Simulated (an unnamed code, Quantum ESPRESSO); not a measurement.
# CdBr2: band edges in two programs

How far can the band-edge numbers of CdBr2 be trusted? Compute them twice, with different programs.

Method: DFT LDA, scalar-relativistic, plane waves, GBRV ultrasoft pseudopotentials, in the first sound run; inputs show where later runs differ, in Quantum ESPRESSO 7.5 and the unnamed code.

The database entry behind the starting cell has ideal inner coordinates that were not refined, so it need not match the best structure at ambient conditions.

## 1. Set-up

It takes space group R-3m (No. 166, trigonal). The conventional cell has a = 3.917 Å, b = 3.917 Å, c = 18.284 Å, α = 90.00°, β = 90.00°, γ = 120.00°. Cd has 6 Br at 2.74 Å nearest. Br has 3 Cd at 2.74 Å nearest. Farther neighbours and most contacts between anions are not listed.

## 2. Ground state, Quantum ESPRESSO

The self-consistent density of the unstrained cell, on which its band runs build.

Input file scf.in:

```
&CONTROL
  calculation = 'scf'
  prefix      = 'x'
  outdir      = './tmp'
  pseudo_dir  = './pseudo'
  tprnfor     = .true.
  tstress     = .true.
/
&SYSTEM
  ibrav       = 0
  nat         = 3
  ntyp        = 2
  ecutwfc     = 40.0
  ecutrho     = 240.0
  occupations = 'fixed'
  nbnd        = 15
/
&ELECTRONS
  conv_thr         = 1.0d-12
  mixing_beta      = 0.7
  electron_maxstep = 100
/
ATOMIC_SPECIES
 Cd    112.4140  Cd.upf
 Br     79.9040  Br.upf
CELL_PARAMETERS angstrom
     1.958595541    1.130795663    6.094765805
    -1.958595541    1.130795663    6.094765805
     0.000000000   -2.261591325    6.094765805
ATOMIC_POSITIONS crystal
 Cd     0.000000000   0.000000000   0.000000000
 Br     0.248740654   0.248740654   0.248740654
 Br     0.751259346   0.751259346   0.751259346
K_POINTS automatic
 6 6 6 0 0 0
```

Command:

```sh
$ OMP_NUM_THREADS=1 mpirun -n 4 pw.x -nk 4 -in scf.in > scf.out
```

What it wrote:

```text
Program PWSCF v.7.5

     This program is part of the open-source Quantum ESPRESSO suite
     for quantum simulation of materials; please cite
         "P. Giannozzi et al., J. Phys.:Condens. Matter 21 395502 (2009);
         "P. Giannozzi et al., J. Phys.:Condens. Matter 29 465901 (2017);
         "P. Giannozzi et al., J. Chem. Phys. 152 154105 (2020);
     in publications or presentations arising from this work. More details at

     Message from routine setup:
     using ibrav=0 with symmetry is DISCOURAGED, use correct ibrav instead

     G-vector sticks info
     --------------------
     sticks:   dense  smooth     PW     G-vecs:    dense   smooth      PW
     Sum        1651    1101    351                34299    18635    3411

     Using Slab Decomposition

     bravais-lattice index     =            0
     lattice parameter (alat)  =      12.2848  a.u.
     unit-cell volume          =     546.5549 (a.u.)^3
     number of atoms/cell      =            3
     number of atomic types    =            2
     number of electrons       =        26.00
     number of Kohn-Sham states=           15
     kinetic-energy cutoff     =      40.0000  Ry
     charge density cutoff     =     240.0000  Ry
     scf convergence threshold =      1.0E-12
     mixing beta               =       0.7000
     number of iterations used =            8  plain     mixing
     Exchange-correlation=  SLA  PZ   NOGX NOGC
                           (   1   1   0   0   0   0   0)

     celldm(1)=  12.284814  celldm(2)=   0.000000  celldm(3)=   0.000000
     celldm(4)=   0.000000  celldm(5)=   0.000000  celldm(6)=   0.000000

     crystal axes: (cart. coord. in units of alat)
               a(1) = (   0.301283   0.173946   0.937535 )
               a(2) = (  -0.301283   0.173946   0.937535 )
               a(3) = (   0.000000  -0.347892   0.937535 )

     reciprocal axes: (cart. coord. in units 2 pi/alat)
               b(1) = (  1.659568  0.958152  0.355542 )
               b(2) = ( -1.659568  0.958152  0.355542 )
               b(3) = (  0.000000 -1.916304  0.355542 )

     PseudoPot. # 1 for Cd read from file:
     ./pseudo/Cd.upf
     Pseudo is Ultrasoft + core correction, Zval = 12.0
     Using radial grid of  889 points,  6 beta functions with:
                l(1) =   0
                l(2) =   0
                l(3) =   1
                l(4) =   1
                l(5) =   2
                l(6) =   2
     Q(r) pseudized with  6 coefficients,  rinner =    1.000   1.000   1.000
                                                       1.000   1.000

     PseudoPot. # 2 for Br read from file:
     ./pseudo/Br.upf
     Pseudo is Ultrasoft + core correction, Zval =  7.0
     Using radial grid of  879 points,  6 beta functions with:
                l(1) =   0
                l(2) =   0
                l(3) =   1
                l(4) =   1
                l(5) =   2
                l(6) =   2
     Q(r) pseudized with  8 coefficients,  rinner =    1.100   1.100   1.100
                                                       1.100   1.100

     atomic species   valence    mass     pseudopotential
     Cd               12.00   112.41400     Cd( 1.00)
     Br                7.00    79.90400     Br( 1.00)

     12 Sym. Ops., with inversion, found

   Cartesian axes

     site n.     atom                  positions (alat units)
         1        Cd     tau(   1) = (   0.0000000   0.0000000   0.0000000  )
         2        Br     tau(   2) = (   0.0000000   0.0000000   0.6996089  )
         3        Br     tau(   3) = (  -0.0000000   0.0000000   2.1129949  )

     number of k points=    32
                       cart. coord. in units 2pi/alat
        k(    1) = (   0.0000000   0.0000000   0.0000000), wk =   0.0092593
        k(    2) = (   0.0000000  -0.3193839   0.0592571), wk =   0.0555556
        k(    3) = (   0.0000000  -0.6387679   0.1185141), wk =   0.0555556
        k(    4) = (  -0.0000000   0.9581518  -0.1777712), wk =   0.0277778
        k(    5) = (  -0.2765946  -0.1596920   0.1185141), wk =   0.0555556
        k(    6) = (  -0.2765946  -0.4790759   0.1777712), wk =   0.1111111
        k(    7) = (  -0.2765946   1.1178438  -0.1185141), wk =   0.1111111
        k(    8) = (  -0.2765946   0.7984598  -0.0592571), wk =   0.1111111
        k(    9) = (  -0.2765946   0.4790759  -0.0000000), wk =   0.0555556
        k(   10) = (  -0.5531892  -0.3193839   0.2370283), wk =   0.0555556
        k(   11) = (  -0.5531892   1.2775357  -0.0592571), wk =   0.1111111
        k(   12) = (  -0.5531892   0.9581518  -0.0000000), wk =   0.0555556
        k(   13) = (   0.8297838   0.4790759  -0.3555424), wk =   0.0277778
        k(   14) = (  -0.0000000  -0.0000000   0.1777712), wk =   0.0185185
        k(   15) = (  -0.0000000  -0.3193839   0.2370283), wk =   0.0555556
        k(   16) = (  -0.0000000   1.2775357  -0.0592571), wk =   0.0555556
[...]
k(   25) = (   1.1063784  -0.0000000  -0.1777712), wk =   0.0555556
        k(   26) = (   0.8297838   0.4790759  -0.1777712), wk =   0.0555556
        k(   27) = (  -0.0000000  -0.0000000   0.3555424), wk =   0.0185185
        k(   28) = (  -0.0000000   1.5969197   0.0592571), wk =   0.0555556
        k(   29) = (  -0.0000000   1.2775357   0.1185141), wk =   0.0555556
        k(   30) = (   1.3829730   0.7984598  -0.2370283), wk =   0.0555556
        k(   31) = (   1.3829730   0.4790759  -0.1777712), wk =   0.0555556
        k(   32) = (   0.0000000   0.0000000  -0.5333136), wk =   0.0092593

     Dense  grid:    34299 G-vectors     FFT dimensions: (  64,  64,  64)

     Smooth grid:    18635 G-vectors     FFT dimensions: (  50,  50,  50)

     Check: negative core charge=   -0.000001

     Initial potential from superposition of free atoms

     starting charge      25.4999, renormalised to      26.0000

     negative rho (up, down):  2.102E-02 0.000E+00
     Starting wfcs are   17 randomized atomic wfcs

     per-process dynamical memory:    62.1 Mb

     Self-consistent Calculation

     iteration #  1     ecut=    40.00 Ry     beta= 0.70
     Davidson diagonalization with overlap
     ethr =  1.00E-02,  avg # of iterations =  2.3

     Threshold (ethr) on eigenvalues was too large:
     Diagonalizing with lowered threshold

     Davidson diagonalization with overlap
     ethr =  9.25E-05,  avg # of iterations =  3.8

     negative rho (up, down):  2.077E-02 0.000E+00

     total energy              =    -207.80959771 Ry
     estimated scf accuracy    <       0.02595404 Ry

     iteration #  2     ecut=    40.00 Ry     beta= 0.70
     Davidson diagonalization with overlap
[...]
total energy              =    -207.81741485 Ry
     estimated scf accuracy    <          2.7E-09 Ry

     iteration #  9     ecut=    40.00 Ry     beta= 0.70
     Davidson diagonalization with overlap
     ethr =  1.04E-11,  avg # of iterations =  2.8

     negative rho (up, down):  2.118E-02 0.000E+00

     total energy              =    -207.81741485 Ry
     estimated scf accuracy    <          4.0E-11 Ry

     iteration # 10     ecut=    40.00 Ry     beta= 0.70
     Davidson diagonalization with overlap
     ethr =  1.53E-13,  avg # of iterations =  6.0

     negative rho (up, down):  2.118E-02 0.000E+00

     total energy              =    -207.81741485 Ry
     estimated scf accuracy    <          1.3E-11 Ry

     iteration # 11     ecut=    40.00 Ry     beta= 0.70
     Davidson diagonalization with overlap
     ethr =  1.00E-13,  avg # of iterations =  2.0

     negative rho (up, down):  2.118E-02 0.000E+00

     End of self-consistent calculation

          k = 0.0000 0.0000 0.0000 (  2339 PWs)   bands (ev):

   -10.1849  -9.4404  -3.0911  -3.0911  -2.9633  -2.7310  -2.7310   0.2023
     3.4772   3.4772   3.8132   3.8173   3.8173   6.6115   9.0117

          k = 0.0000-0.3194 0.0593 (  2345 PWs)   bands (ev):

   -10.0531  -9.4341  -3.0512  -3.0287  -2.8881  -2.7532  -2.7286   0.3154
     2.4618   2.9589   3.2249   3.7360   3.8295   7.6906   9.9167

          k = 0.0000-0.6388 0.1185 (  2337 PWs)   bands (ev):

    -9.7572  -9.4314  -3.0125  -2.9565  -2.7957  -2.6965  -2.6716   0.4025
     1.3942   1.9695   2.7376   3.4675   3.6063   8.2107  10.2034

          k =-0.0000 0.9582-0.1778 (  2318 PWs)   bands (ev):

    -9.5616  -9.4640  -3.0141  -2.9650  -2.8013  -2.6157  -2.5781   0.2501
     0.9206   2.0874   2.5047   3.0379   3.5481   8.0357  10.1760

          k =-0.2766-0.1597 0.1185 (  2346 PWs)   bands (ev):

   -10.0412  -9.4490  -3.0507  -3.0208  -2.8915  -2.7528  -2.7282   0.3367
     2.3747   2.9498   3.1400   3.8331   3.9342   7.7014   9.7899

          k =-0.2766-0.4791 0.1778 (  2346 PWs)   bands (ev):

    -9.8204  -9.4483  -3.0160  -2.9239  -2.8083  -2.7624  -2.6978   0.3875
     1.7505   2.0089   2.8884   3.3034   3.8999   8.3538  10.5360

          k =-0.2766 1.1178-0.1185 (  2329 PWs)   bands (ev):

    -9.5724  -9.4540  -2.9766  -2.8966  -2.7881  -2.6849  -2.6308   0.2329
     1.2319   1.8186   2.2359   3.1990   3.4731   8.3606  11.1353

          k =-0.2766 0.7985-0.0593 (  2331 PWs)   bands (ev):

    -9.5897  -9.4371  -2.9825  -2.8935  -2.7746  -2.6820  -2.6285   0.3049
     1.1899   1.7144   2.1984   2.9813   3.7852   8.3936  10.8270

          k =-0.2766 0.4791-0.0000 (  2359 PWs)   bands (ev):

    -9.8461  -9.4198  -3.0188  -2.9130  -2.8128  -2.7587  -2.6981   0.4221
     1.7284   1.9402   2.9210   3.1314   4.0609   8.3961  10.4588

          k =-0.5532-0.3194 0.2370 (  2345 PWs)   bands (ev):

    -9.7248  -9.4657  -3.0085  -2.9411  -2.7679  -2.7163  -2.6715   0.2206
     1.1088   2.3272   2.5220   3.8984   3.9995   7.8037   9.4656

          k =-0.5532 1.2775-0.0593 (  2330 PWs)   bands (ev):

    -9.5629  -9.4622  -2.9746  -2.8972  -2.7448  -2.6927  -2.6402   0.0513
     0.9165   1.8978   2.5018   3.4237   3.8355   7.8758  10.2310

          k =-0.5532 0.9582-0.0000 (  2332 PWs)   bands (ev):

    -9.4707  -9.4706  -2.8721  -2.8619  -2.7327  -2.7294  -2.6892   0.1351
     1.3606   1.3941   1.8921   3.2414   3.5500   8.3498  10.8249

          k = 0.8298 0.4791-0.3555 (  2334 PWs)   bands (ev):

    -9.5407  -9.4818  -3.0075  -2.9737  -2.7490  -2.6156  -2.5777  -0.0907
     0.5734   2.2385   2.5789   3.9357   4.0238   7.1692   9.3428

          k =-0.0000-0.0000 0.1778 (  2369 PWs)   bands (ev):

   -10.1472  -9.4902  -3.0904  -3.0904  -2.9493  -2.7310  -2.7310   0.3306
     3.4080   3.4180   3.4180   3.8745   3.8745   7.0262   9.0523

          k =-0.0000-0.3194 0.2370 (  2343 PWs)   bands (ev):

    -9.9986  -9.5010  -3.0498  -3.0440  -2.8690  -2.7543  -2.7289   0.4477
     2.4570   3.0449   3.1693   3.4473   3.7919   7.9749  10.0765

          k =-0.0000 1.2775-0.0593 (  2336 PWs)   bands (ev):

    -9.7113  -9.4799  -3.0109  -2.9695  -2.8008  -2.7030  -2.6719   0.2777
     1.5328   2.3918   2.6759   3.0854   3.6805   8.0996  10.4645

          k =-0.0000 0.9582-0.0000 (  2325 PWs)   bands (ev):

[...]
k =-0.0000 0.6388 0.0593 (  2350 PWs)   bands (ev):

[...]
k =-0.2766-0.1597 0.2963 (  2348 PWs)   bands (ev):

[...]
k =-0.2766 1.4372-0.0000 (  2335 PWs)   bands (ev):

[...]
k =-0.2766 1.1178 0.0593 (  2324 PWs)   bands (ev):

[...]
k =-0.2766 0.7985 0.1185 (  2330 PWs)   bands (ev):

[...]
k = 1.1064 0.6388-0.2963 (  2333 PWs)   bands (ev):

[...]
k = 1.1064 0.3194-0.2370 (  2327 PWs)   bands (ev):

[...]
k = 1.1064-0.0000-0.1778 (  2322 PWs)   bands (ev):

    -9.4707  -9.4706  -2.8718  -2.8621  -2.7326  -2.7294  -2.6891   0.1359
     1.2539   1.5912   1.7836   3.3266   3.4808   8.3570  10.7997

          k = 0.8298 0.4791-0.1778 (  2323 PWs)   bands (ev):

    -9.5470  -9.4763  -3.0091  -2.9712  -2.7617  -2.6156  -2.5791  -0.0253
     0.6702   2.2936   2.4217   3.7978   3.8493   7.3735   9.6322

          k =-0.0000-0.0000 0.3555 (  2330 PWs)   bands (ev):

   -10.0481  -9.6129  -3.0888  -3.0888  -2.9222  -2.7308  -2.7308   0.6736
     2.6598   3.3308   3.3308   3.9578   3.9578   7.7679   9.1112

          k =-0.0000 1.5969 0.0593 (  2344 PWs)   bands (ev):

    -9.8998  -9.6149  -3.0499  -3.0479  -2.8551  -2.7551  -2.7289   0.6249
     2.5032   2.7434   3.0586   3.4067   3.9150   8.2631  10.1488

          k =-0.0000 1.2775 0.1185 (  2329 PWs)   bands (ev):

    -9.6409  -9.5526  -3.0079  -2.9671  -2.7930  -2.7145  -2.6719   0.1560
     1.4294   2.5471   2.8665   3.0639   3.8538   7.8134  10.3026

          k = 1.3830 0.7985-0.2370 (  2346 PWs)   bands (ev):

    -9.8698  -9.6479  -3.0474  -3.0438  -2.8572  -2.7546  -2.7285   0.6642
     2.2390   2.9750   3.0045   3.4168   3.9814   8.3137  10.0132

          k = 1.3830 0.4791-0.1778 (  2334 PWs)   bands (ev):

    -9.6864  -9.5912  -3.0045  -2.9567  -2.7938  -2.7767  -2.6977   0.2914
     1.7196   2.5307   2.9469   3.1737   3.7077   8.2066  10.8853

          k = 0.0000 0.0000-0.5333 (  2340 PWs)   bands (ev):

    -9.9684  -9.7045  -3.0881  -3.0881  -2.9094  -2.7307  -2.7307   0.9482
     2.2234   3.2951   3.2951   3.9915   3.9915   8.1553   9.1074

     highest occupied, lowest unoccupied level (ev):     4.0609    6.6115

!    total energy              =    -207.81741485 Ry
     estimated scf accuracy    <          2.1E-13 Ry

     The total energy is the sum of the following terms:
     one-electron contribution =     -53.67464950 Ry
     hartree contribution      =      44.02057072 Ry
     xc contribution           =     -90.70729322 Ry
     ewald contribution        =    -107.45604285 Ry

     convergence has been achieved in  11 iterations

     negative rho (up, down):  2.118E-02 0.000E+00

     Forces acting on atoms (cartesian axes, Ry/au):

     atom    1 type  1   force =    -0.00000000    0.00000000   -0.00000000
     atom    2 type  2   force =     0.00000000   -0.00000000   -0.00000529
     atom    3 type  2   force =    -0.00000000    0.00000000    0.00000529

     Total force =     0.000007     Total SCF correction =     0.000000

     Computing stress (Cartesian axis) and pressure

     negative rho (up, down):  2.118E-02 0.000E+00
          total   stress  (Ry/bohr**3)                   (kbar)     P=       -0.57
  -0.00000332  -0.00000000   0.00000000           -0.49       -0.00        0.00
  -0.00000000  -0.00000332   0.00000000           -0.00       -0.49        0.00
   0.00000000   0.00000000  -0.00000489            0.00        0.00       -0.72

     Writing all to output data dir ./tmp/x.save/ :
     XML data file, charge density, pseudopotentials, collected wavefunctions

   JOB DONE.
```

Wall time 13 s (4 MPI ranks of Intel Xeon Platinum 8488C (Sapphire Rapids), shared host); peak memory 0.1 GiB.

This step gave:

```
free energy                  : -2827.5000 eV
energy per atom              : -942.5000 eV
volume per atom              : 27.00 Å³
pressure                     : -0.05667 GPa
gap on the ground-state mesh : 2.551 eV
```

At this level the gap is 2.55 eV on the k-mesh of the self-consistent run, which can miss the band edges.

[end of part 1 of 4]

[Launcher and loader lines and one remark on files are left out of these logs.]

[Logs are printed without paths, hosts, clocks, repeated set-up lines and the standing remarks that a program may print on its own settings, such as how far it seeks lower states.]

[Hosts, paths, dates, database ids (printed as entryN), source tags and the programs' standing remarks are cut or masked in the printed files.]
